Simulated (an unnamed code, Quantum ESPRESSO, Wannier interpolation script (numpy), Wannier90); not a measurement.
## Ni: anomalous Hall and Nernst conductivities from Wannier functions

Wanted: a Wannier model of Ni with spin–orbit coupling, checked against the run, and its Hall response.

Main program and level: unnamed code; PBE, plane waves, spinors with spin–orbit coupling; Wannier interpolation.

**What experiment says.** Anomalous Hall conductivity: -646 S/cm (counted along the magnetisation); bulk nickel, as quoted in X. Wang, D. Vanderbilt, J. R. Yates and I. Souza, arXiv:0708.0858 (2007), Table II.

This is a report of a sequence of runs, with most program output left out.

## Step 1: Set-up

Symmetry: Fm-3m, No. 225, cubic system. The conventional cell has a = 3.524 Å, b = 3.524 Å, c = 3.524 Å, α = 90.00°, β = 90.00°, γ = 90.00°. Nearest to Ni lie 12 Ni at 2.49 Å.

The cell is taken from the Crystallography Open Database. 

## Step 2: The state with spin–orbit coupling

Anomalous and spin Hall currents need spin–orbit coupling here, so the states are spinors from the start. The run fixes the density and the energy scale for the windows of the Wannier step. With the coupling on, the direction of the moments lowers the symmetry and decides which components may be finite. A path through the zone is solved too, as a test for the model.

Starting order: parallel moments, majority spin along (0.00, 0.00, 1.00).

The input, input.yaml:

```yaml
crystal:
  lattice:
    - [0.0, 1.761935, 1.761935]
    - [1.761935, 0.0, 1.761935]
    - [1.761935, 1.761935, 0.0]
  atoms:
    - { symbol: Ni, position: [0.0, 0.0, 0.0], spin: 1.0, spin_axis: [0.0, 0.0, 1.0] }
kpoints:
  mp_grid: { grid: [10, 10, 10] }
  band_path:
    path:
      - [0.0, 0.0, 0.0]
      - [0.5, 0.0, 0.5]
      - [0.625, 0.25, 0.625]
      - [0.375, 0.375, 0.75]
      - [0.0, 0.0, 0.0]
      - [0.5, 0.5, 0.5]
    npoints: 15
scf:
  occupations: { method: fermi_dirac, width: 0.05 }
  n_extra_bands: 10
  max_iter: 120
hamiltonian:
  xc: pbe
  pseudopotentials: { kind: nc_fr }
magnetization:
  noncollinear: true
  spin_orbit: true
basis:
  ecutwfc: 1070.0
output:
  write_bands: true
  eigenvalues: true
checkpoint:
  write: ck
```

Command:

```bash
> dft run input.yaml --threads 2 --pin off --max-ram 6144MiB --backend cpu --events-out ev --progress --plain --runs-dir out
```

Elapsed: 23 s, on 2 threads of Arm Neoverse V2, shared host; peak memory 0.39 GiB; 45 s of CPU time.

Numbers from this step:

* Fermi energy: 18.50 eV
* magnetization: 0.7236 μB

Spin moment about the atom, smooth weight 0.5 Å wide by atom:

| atom | x (μB) | y (μB) | z (μB) | size |
| --- | --- | --- | --- | --- |
| Ni1 | 0.000 | 0.000 | 0.737 | 0.737 |

The run ends ferromagnetic, in the typed pattern.

The cutoff lies under the one recommended for these potentials, to save time; total energies need not be converged at it.

## Step 3: Wannier functions

The dense sums are done on a tight-binding model made from this coarse mesh. The frozen window covers the Fermi energy, where the model has to be best; the outer window reaches high to give the trial orbitals states to project on.

Trial orbitals: Ni 4s, Ni 4p and Ni 3d (18 spinor functions). The windows are counted from the Fermi energy of the run before: outer to 48.0 eV above it, frozen to 3.0 eV.

input.yaml, the sections that differ from step 2:

```yaml
kpoints:
  mp_grid: { grid: [10, 10, 10] }
checkpoint:
  read: ck
  post_process_only: true
output:
  wannier:
    kmesh: [7, 7, 7]
    projections:
      - { species: Ni, l: s, shell: 4 }
      - { species: Ni, l: p, shell: 4 }
      - { species: Ni, l: d, shell: 3 }
    seedname: w
    disentanglement:
      window: [9.21, 66.5]
      frozen_window: [9.21, 21.5]
      conv_tol: 1.0e-07
      mix: 1.0
    minimise: true
    conv_tol: 1.0e-05
    max_iter: 1500
    write_tb: true
    ahc: { kmesh: [21, 21, 21], sigma_tolerance_s_per_cm: 10.0 }
# crystal, scf, hamiltonian, magnetization, basis: as in step 2
```

Wall time 2.7 min (2 threads); peak memory 1 GiB.

Numbers from this step:

* gauge-invariant spread: 9.517 Å²
* total spread: 12.21 Å²
* line searches of the spread: 48
* subspace iterations: 41
* mean miss of frozen states between mesh points: 0.007136 eV

w.ahc.toml

```text
mesh = [21, 21, 21]
sigma_tolerance_s_per_cm = 10.0
# the errors of sigma are of its sum over the zone: they say nothing of the Wannier model that is summed
dis_n_iter = 41
dis_converged = true
minimise_n_iter = 48
minimise_converged = true
minimise_end = "settled"
b_vectors_match_mmn = true
fermi_source = "both-meshes"

[[fermi]]
fermi_ev = 18.5112
sigma_source = "wannier-interpolation"
sigma_s_per_cm = [-2.5258, -2.5227, 2579.5688]

[fermi.scan]
fermi_ev = 18.5112
bz_sum = "stratified"
sigma_s_per_cm = [-2.5258, -2.5227, 2579.5688]
sigma_error_s_per_cm = [3.5861, 3.5885, 3.8126]
stratified_sigma_s_per_cm = [-2.5258, -2.5227, 2579.5688]
stratified_standard_error_s_per_cm = [3.5861, 3.5885, 3.8126]
near_crossing_error_s_per_cm = 9.7854
filled_states_min_max = [7, 12]
cells_refined = 3842

[fermi.scan.terms_ang2]
omega_bar = [-0.0000, 0.0000, -0.0008]
d_a = [0.0000, -0.0000, 0.0011]
d_d = [0.0011, 0.0011, -1.1596]
```

The run warns that some states missed the solver's threshold; the test on the path below shows whether that reached the model.

## Step 4: Sums over the zone

The Berry curvature peaks sharply where spin–orbit coupling splits states near the Fermi energy, so the sum is repeated on finer meshes, and a temperature smooths the occupation step.

A script picks the subspace from the projections, lowers the spread by a short descent, and takes spin and orbital operators from the orthonormalised projections. Pairs of states closer than 0.02 eV are damped in the spin and orbital sums (the key broadening serves the optics alone). Meshes are rounded to multiples of the Wannier mesh, and the results are averaged over the point group, which imposes its zeros and equalities. The tops of the windows are set anew from the energies on the Wannier mesh. The key l_leaves_out drops the listed p shells from the orbital operator. Vectors are given as (σ_yz, σ_zx, σ_xy). The axis is that of the majority spin, which the programs print as a positive magnetization (up less down electrons); the magnetic moment of electrons points against their spin, so papers that count along it give the other sign.

The input, berry.in:

```
seed = w
model = projections
fermi_energy = 18.50460
temperature = 100
threads = 2
electrons = 10
moments = 0.000 0.000 0.737
meshes = 35 35 35  70 70 70  105 105 105
reduce_mesh = true
outer_window = 9.21 59.97
frozen_window = 9.21 21.50
subspace_iterations = 15
spread_steps = 150
start = atomic
l_leaves_out = 2  # p shells of the metals
broadening = 0.1
plane = -0.5 -0.5 -0.0  1 0 0  0 1 0
plane_points = 61
node_window = 0.2
node_mesh = 14
tight_binding_limit = true
bands_file = bands.tsv
path = 0 0 0  0.5 0 0.5  0.625 0.25 0.625  0.375 0.375 0.75  0 0 0  0.5 0.5 0.5
check_window = 1.5
```

Command:

```bash
> python berry.py berry.in
```

Wall time 66 s (2 threads); peak memory 0.49 GiB; 1.9 min of CPU time.

The model follows the run's bands within 1.5 eV of the Fermi energy to 12 meV r.m.s. and 102 meV at worst, inside the 50 and 400 meV that were set as limits.

Wannier model against the run's bands. The electronic bands at the labelled points (eV, zero at the Fermi level of the self-consistent run; # counts the bands kept):

| point | #7 | #8 | #9 | #10 | #11 | #12 |
| --- | --- | --- | --- | --- | --- | --- |
| Γ | -1.68 | -1.65 | -1.35 | -1.34 | -0.64 | -0.64 |
| 0.47 of the way | -1.81 | -1.35 | -1.07 | -0.90 | -0.89 | -0.32 |
| X | -0.60 | 0.09 | 0.41 | 0.42 | 2.14 | 2.21 |
| 0.53 of the way | -0.71 | -0.53 | -0.11 | 0.34 | 3.52 | 3.68 |
| U | -1.21 | -0.88 | -0.49 | 0.14 | 5.73 | 5.96 |
| 0.47 of the way | -1.49 | -0.79 | -0.77 | 0.23 | 6.26 | 6.48 |
| K | -1.21 | -0.89 | -0.49 | 0.14 | 5.73 | 5.96 |
| 0.47 of the way | -1.81 | -1.74 | -1.12 | -0.89 | -0.33 | 0.48 |
| Γ | -1.68 | -1.65 | -1.35 | -1.34 | -0.64 | -0.64 |
| 0.47 of the way | -1.56 | -1.44 | -1.36 | -1.30 | -0.59 | -0.53 |
| L | -0.76 | -0.70 | -0.39 | -0.31 | 0.16 | 0.21 |

The same for DFT:

| point | #7 | #8 | #9 | #10 | #11 | #12 |
| --- | --- | --- | --- | --- | --- | --- |
| Γ | -1.68 | -1.65 | -1.35 | -1.34 | -0.64 | -0.64 |
| X | -0.59 | 0.09 | 0.42 | 0.43 | 2.27 | 2.33 |
| U | -1.21 | -0.88 | -0.49 | 0.14 | 5.58 | 5.81 |
| K | -1.21 | -0.88 | -0.49 | 0.14 | 5.58 | 5.81 |
| Γ | -1.68 | -1.65 | -1.35 | -1.34 | -0.64 | -0.64 |
| L | -0.76 | -0.71 | -0.47 | -0.39 | 0.16 | 0.20 |

On the meshes from coarse to fine the Hall conductivity along the spin axis at 100 K reads 2406, 2797 and 2347 S/cm. The last step changes it by about 19 %, so the sum is not converged.

On the meshes from coarse to fine the spin Hall component z:xy at 100 K reads 1386, 1533 and 1360 (hbar/e) S/cm. The last step changes it by about 13 %, so the sum is not converged.

T = 100 K, mesh [105, 105, 105]. Anomalous Hall conductivity, xy against shift of the Fermi energy, zero at the neutral filling:

| shift of the Fermi energy (eV) | anomalous Hall conductivity, xy (S/cm) |
| --- | --- |
| -1.50 | -1350 |
| -1.40 | -417 |
| -1.35 | -458 |
| -1.25 | -668 |
| -1.20 | -876 |
| -1.10 | -1250 |
| -1.00 | -1768 |
| -0.95 | -2075 |
| -0.85 | -2824 |
| -0.75 | -2734 |
| -0.70 | -2548 |
| -0.60 | -736 |
| -0.55 | -552 |
| -0.45 | -248 |
| -0.35 | -87.9 |
| -0.30 | 58.8 |
| -0.20 | 398 |
| -0.10 | 1345 |
| -0.05 | 2441 |
| 0.00 | 2348 |
| 0.05 | 1916 |
| 0.10 | 1453 |
| 0.20 | 1330 |
| 0.30 | 836 |
| 0.35 | 637 |
| 0.45 | 321 |
| 0.55 | 239 |
| 0.60 | 213 |
| 0.70 | 169 |
| 0.75 | 152 |
| 0.85 | 126 |
| 0.95 | 106 |
| 1.00 | 97.5 |
| 1.10 | 83.8 |
| 1.20 | 72.8 |
| 1.25 | 67.9 |
| 1.35 | 59.9 |
| 1.40 | 56.3 |
| 1.50 | 50.1 |

T = 100 K, mesh [105, 105, 105]. The spin Hall conductivity, z:xy by shift of the Fermi energy, zero at the neutral filling:

| shift of the Fermi energy (eV) | spin Hall conductivity, z:xy ((hbar/e) S/cm) |
| --- | --- |
| -1.50 | -596 |
| -1.35 | -493 |
| -1.20 | -221 |
| -1.05 | -54.8 |
| -0.95 | 590 |
| -0.80 | 1321 |
| -0.65 | 338 |
| -0.50 | 245 |
| -0.35 | 303 |
| -0.20 | 504 |
| -0.05 | 1307 |
| 0.00 | 1360 |
| 0.05 | 1181 |
| 0.20 | 879 |
| 0.35 | 441 |
| 0.50 | 241 |
| 0.65 | 183 |
| 0.80 | 148 |
| 0.95 | 123 |
| 1.05 | 110 |
| 1.20 | 94.9 |
| 1.35 | 82.7 |
| 1.50 | 72.8 |

The orbital current is built from atom-centred L of d and f shells and p of p-block atoms; its size, and at times its sign, hang on that choice and on the model.

T = 100 K, mesh [105, 105, 105]. The orbital Hall conductivity, z:xy by shift of the Fermi energy, zero at the neutral filling:

shift of the Fermi energy (eV), orbital Hall conductivity, z:xy ((hbar/e) S/cm) and a bar from the least value:
```
    -1.50       4821 ##############################
    -1.40       4799 ##############################
    -1.30       4787 ##############################
    -1.20       4641 #############################
    -1.10       4512 ############################
    -1.00       4386 ###########################
    -0.90       3868 #########################
    -0.80       2836 ###################
    -0.65       1602 ###########
    -0.55       1755 ############
    -0.45       1873 #############
    -0.35       1942 #############
    -0.25       1994 ##############
    -0.15       1970 ##############
    -0.05       1685 ############
     0.00       1344 ##########
     0.05        942 ########
     0.15         89 ###
     0.25       -263 #
     0.35       -354 
     0.45       -389 
     0.55       -269 #
     0.65       -174 #
     0.80        -64 ##
     0.90         -4 ##
     1.00         47 ###
     1.10         91 ###
     1.20        129 ###
     1.30        164 ###
     1.40        194 ###
     1.50        221 ####
```

Sign(Ω) log10(1 + |Ω|/Å²), Ω along z of the filled states over k along [1.0, 0.0, 0.0] and k along [0.0, 1.0, 0.0].

Values, 12 rows by 16 columns, each cell a mean:
```
-0.41 -0.58 -0.10  0.00  0.03  0.07  0.22  0.60  0.21  0.09  0.07  0.06  0.01 -0.28 -0.79 -0.23
-0.30 -0.11 -0.04  0.00  0.00  0.02  0.07 -0.17  0.22  0.11 -0.20  0.01 -0.43 -0.92 -1.16 -0.50
-0.01 -0.01  0.00  0.00  0.01  0.01 -0.09 -0.02  0.00  0.00  0.00  0.00  0.00 -0.54 -0.20 -0.01
 0.03  0.02  0.00  0.02 -0.01 -0.03  0.00  0.00  0.00  0.00  0.00  0.00  0.00  0.01  0.04  0.05
 0.11  0.13  0.03 -0.05 -0.02  0.00  0.00  0.00  0.00  0.00  0.00  0.00  0.00 -0.24  0.05  0.08
 0.53  0.13 -0.20 -0.02  0.00  0.00  0.00  0.00  0.00  0.00  0.00  0.00  0.00  0.07  0.28  0.23
 0.23  0.28  0.07  0.00  0.00  0.00  0.00  0.00  0.00  0.00  0.00  0.00 -0.02 -0.20  0.13  0.53
 0.08  0.05 -0.24  0.00  0.00  0.00  0.00  0.00  0.00  0.00  0.00 -0.02 -0.05  0.03  0.13  0.11
 0.05  0.04  0.01  0.00  0.00  0.00  0.00  0.00  0.00  0.00 -0.03 -0.01  0.02  0.00  0.02  0.03
-0.01 -0.20 -0.54  0.00  0.00  0.00  0.00  0.00 -0.02 -0.09  0.01  0.01  0.00  0.00 -0.01 -0.01
-0.50 -1.16 -0.92 -0.43  0.01 -0.20  0.11  0.22 -0.17  0.07  0.02  0.00  0.00 -0.04 -0.11 -0.30
-0.23 -0.79 -0.28  0.01  0.06  0.07  0.09  0.21  0.60  0.22  0.07  0.03  0.00 -0.10 -0.58 -0.41
```
Columns: k along [1.0, 0.0, 0.0] from -0.5 to 0.5; rows upwards: k along [0.0, 1.0, 0.0] from -0.5 to 0.5.

Touching points found near the Fermi energy:

| k1 | k2 | k3 | lower band of the model | E - EF (eV) | Chern number (0: line or unresolved) |
| --- | --- | --- | --- | --- | --- |
| 0.1043 | 0.1043 | -0.2642 | 11 | -0.021 | 0 |
| 0.4656 | 0.4666 | -0.0678 | 8 | 0.026 | 0 |
| -0.1043 | -0.1043 | 0.2642 | 11 | -0.021 | 0 |
| -0.3556 | -0.3556 | 0 | 11 | -0.068 | -1 |
| 0.3556 | 0.3556 | 0 | 11 | -0.068 | 1 |
| 0.3685 | 0.3685 | 0.2642 | 11 | -0.021 | 0 |
| -0.3685 | -0.3685 | -0.2642 | 11 | -0.021 | 0 |
| -0.1043 | -0.3685 | 0 | 11 | -0.021 | 0 |
| -0.3685 | -0.1043 | 0 | 11 | -0.021 | 0 |
| 0.3774 | -0.0098 | 0.3872 | 10 | 0.076 | -1 |
| -0.0098 | 0.3774 | 0.3872 | 10 | 0.076 | -1 |
| 0.1043 | 0.3685 | 0 | 11 | -0.021 | 0 |
| 0.3685 | 0.1043 | 0 | 11 | -0.021 | 0 |
| 0.3759 | 0.3759 | 0 | 10 | -0.032 | -1 |
| 0.4655 | -0.4667 | -0.0013 | 8 | 0.026 | 0 |
| -0.4667 | 0.4655 | -0.0013 | 8 | 0.026 | 0 |
| -0.354 | -0.0603 | -0.4143 | 9 | -0.186 | 0 |
| -0.0603 | -0.354 | -0.4143 | 9 | -0.186 | 0 |
| 0.4513 | -0.0487 | 0.5 | 8 | 0.011 | -1 |
| -0.0487 | 0.4513 | 0.5 | 8 | 0.011 | -1 |
| 0.0487 | -0.4513 | 0.5 | 8 | 0.011 | 1 |
| -0.4513 | 0.0487 | 0.5 | 8 | 0.011 | 1 |
| 0.4696 | -0.463 | 0.0066 | 8 | 0.026 | 0 |
| -0.463 | 0.4696 | 0.0066 | 8 | 0.026 | 0 |
| -0.3759 | -0.3759 | 0 | 10 | -0.032 | 1 |
| -0.0346 | -0.3984 | -0.3873 | 9 | -0.111 | -1 |
| -0.3984 | -0.0346 | -0.3873 | 9 | -0.111 | -1 |
| -0.0531 | 0.3611 | 0.308 | 9 | -0.144 | 0 |
| 0.3611 | -0.0531 | 0.308 | 9 | -0.144 | 0 |
| -0.4693 | -0.4632 | 0.0674 | 8 | 0.026 | 0 |
| 0.3528 | 0.0614 | 0.4142 | 9 | -0.193 | 0 |
| 0.0614 | 0.3528 | 0.4142 | 9 | -0.193 | 0 |
| -0.0063 | -0.383 | -0.3894 | 8 | -0.083 | 0 |
| -0.383 | -0.0063 | -0.3894 | 8 | -0.083 | 0 |

## Step 5: The same on the program's own minimised functions

The Hall conductivity doesn't hang on the choice of functions if both span the same states, so a second set is a check.

The input, berry.in:

```
seed = w
model = tb_file
fermi_energy = 18.50460
temperature = 100
threads = 2
electrons = 10
moments = 0.000 0.000 0.737
meshes = 35 35 35  70 70 70
all_quantities = false
reduce_mesh = true
bands_file = bands.tsv
path = 0 0 0  0.5 0 0.5  0.625 0.25 0.625  0.375 0.375 0.75  0 0 0  0.5 0.5 0.5
check_window = 1.5
```

Command:

```bash
> python berry.py berry.in
```

Elapsed: 9.7 s, on 2 threads; peak memory 0.22 GiB.

This step gave:

```
miss along the path near the Fermi energy, r.m.s. : 0.006846 eV
total spread                                      : 12.21 Å²
```

On the same mesh the Hall value goes from 2797 to 3037 S/cm, a change of 8.6 %, on a mesh that isn't converged, so noise and choice aren't told apart. The Nernst value goes from 4.9 to 5 A/(m K).

## Step 6: A variant

One choice of the model is changed to see whether the results hang on it: another start of the spread descent.

The input, berry.in:

```
seed = w
model = projections
fermi_energy = 18.50460
temperature = 100
threads = 2
electrons = 10
moments = 0.000 0.000 0.737
meshes = 35 35 35  70 70 70
reduce_mesh = true
outer_window = 9.21 59.97
frozen_window = 9.21 21.50
subspace_iterations = 15
spread_steps = 150
l_leaves_out = 2  # p shells of the metals
broadening = 0.1
start = sp3
bands_file = bands.tsv
path = 0 0 0  0.5 0 0.5  0.625 0.25 0.625  0.375 0.375 0.75  0 0 0  0.5 0.5 0.5
check_window = 1.5
```

Command:

```bash
> python berry.py berry.in
```

Wall time 40 s (2 threads); peak memory 0.49 GiB.

Numbers from this step:

```
gauge-invariant spread                             : 10.50 Å²
miss along the path near the Fermi energy, r.m.s.  : 0.009242 eV
miss along the path near the Fermi energy, largest : 0.06563 eV
total spread                                       : 13.94 Å²
```

On the same mesh the Hall value goes from 2797 to 2823 S/cm, a change of 0.92 %, on a mesh that isn't converged, so noise and choice aren't told apart. The Nernst value goes from 4.9 to 5.5 A/(m K).

## Step 7: A changed input

One choice of the model is changed to see whether the results hang on it: no averaging over the point group.

Edit berry.in of step 6 so:

```diff
@@ -7,4 +7,3 @@
 moments = 0.000 0.000 0.737
-meshes = 35 35 35  70 70 70
-reduce_mesh = true
+meshes = 35 35 35
 outer_window = 9.21 59.97
@@ -13,5 +12,7 @@
 spread_steps = 150
+start = atomic
 l_leaves_out = 2  # p shells of the metals
 broadening = 0.1
-start = sp3
+symmetrise = false
+reduce_mesh = false
 bands_file = bands.tsv
```

Command:

```bash
> python berry.py berry.in
```

Elapsed: 23 s, on 2 threads; peak memory 0.48 GiB.

This step gave:

| Quantity | Value |
| --- | --- |
| gauge-invariant spread | 10.50 Å² |
| miss along the path near the Fermi energy, r.m.s. | 0.01249 eV |
| miss along the path near the Fermi energy, largest | 0.1017 eV |
| total spread | 17.12 Å² |

On the same mesh the Hall value goes from 2406 to 2426 S/cm, a change of 0.85 %, on a mesh that isn't converged, so noise and choice aren't told apart. The Nernst value goes from 2.2 to 2.0 A/(m K).

## Step 8: Outcome

```json
{
 "state": "ferromagnetic",
 "anomalous Hall conductivity at 100 K (yz, zx, xy)": "0, 0, 2348 S/cm",
 "anomalous Nernst conductivity at 100 K": "0, 0, 0.59 A/(m K), in doubt",
 "spin Hall conductivity z:xy (spin:current,field) at 100 K": "1360 (hbar/e) S/cm",
 "Wannier functions": "18, miss along the path 12 meV r.m.s. near the Fermi energy"
}
```

**Reading.** At 100 K the intrinsic Hall conductivity along the spin axis is 2348 S/cm (in doubt, see below). The spin Hall conductivity z:xy is 1360 (hbar/e) S/cm (in doubt, see below). Within ±1.0 eV this spin Hall component is largest in size, about 1438, with the Fermi energy shifted by -0.85 eV; away from zero shift the mesh wasn't checked. Two sets of Wannier functions give Hall values 7.9 % apart on the same mesh. In doubt: the Hall value (not converged in the mesh), the Nernst value (not converged in the mesh) and the spin Hall value (not converged in the mesh). A shift of the Fermi energy by ±0.1 eV moves the largest component between 1345 and 2441 S/cm, so doping, disorder or another functional can change it much. The curvature is concentrated in small spots (up to 2243 Å² on the map), which is why the sums need dense meshes. The search found 12 touching points with a Chern number within 0.2 eV of the Fermi energy; their charges sum to -4, so the list is not whole. The program's own scan, at 0 K and at its own Fermi energy (-11 meV from the script's), gives (-3, -3, 2580) S/cm (its stated error, up to 3.8, counts the sum alone), 274 S/cm from the script's 0 K value on the finest mesh. The script's fixed mesh converges poorly at 0 K, and the two use different Wannier functions. In the results only the spin Hall component with the spin along the moments is given; where spin–orbit splittings are small, it also hangs on the damping of close pairs (0.02 eV here). Only the intrinsic part is computed; wherever there are carriers, scattering adds side-jump and skew parts of either sign. The typed magnetic state was kept.

Computed beside measured (counted along the magnetisation):

| run | computed (S/cm) | measured | ratio |
| --- | --- | --- | --- |
| PBE | -2348 | -646 | 3.63 |

**Verdict.** The last run gives 3.63 of the measured value, a clear miss. The cited paper computes -2203 S/cm itself, close to the value here, so the miss is not peculiar to this run. The direction of the moments in the measurement isn't matched here. Measured values hold side-jump and skew-scattering parts, disorder and temperature, and differ between samples; the intrinsic part is sensitive to where the functional puts states near the Fermi energy.

[Logs and program files are shortened in this print: banners, set-up blocks, solver, clock and traceback lines can be left out without a mark of their own.]

[Logs are printed without paths, hosts, clocks, repeated set-up lines and the standing remarks that a program may print on its own settings, such as how far it seeks lower states.]

[Hosts, paths, dates, database ids (printed as entryN), source tags and the programs' standing remarks are cut or masked in the printed files.]

[Where a cell is said to come from a database of computed structures, the database is the Materials Project.]

[Lattice constants of own cells that a recipe calls measured were typed without a cited source.]

[This study's Quantum ESPRESSO runs used version 7.5.]
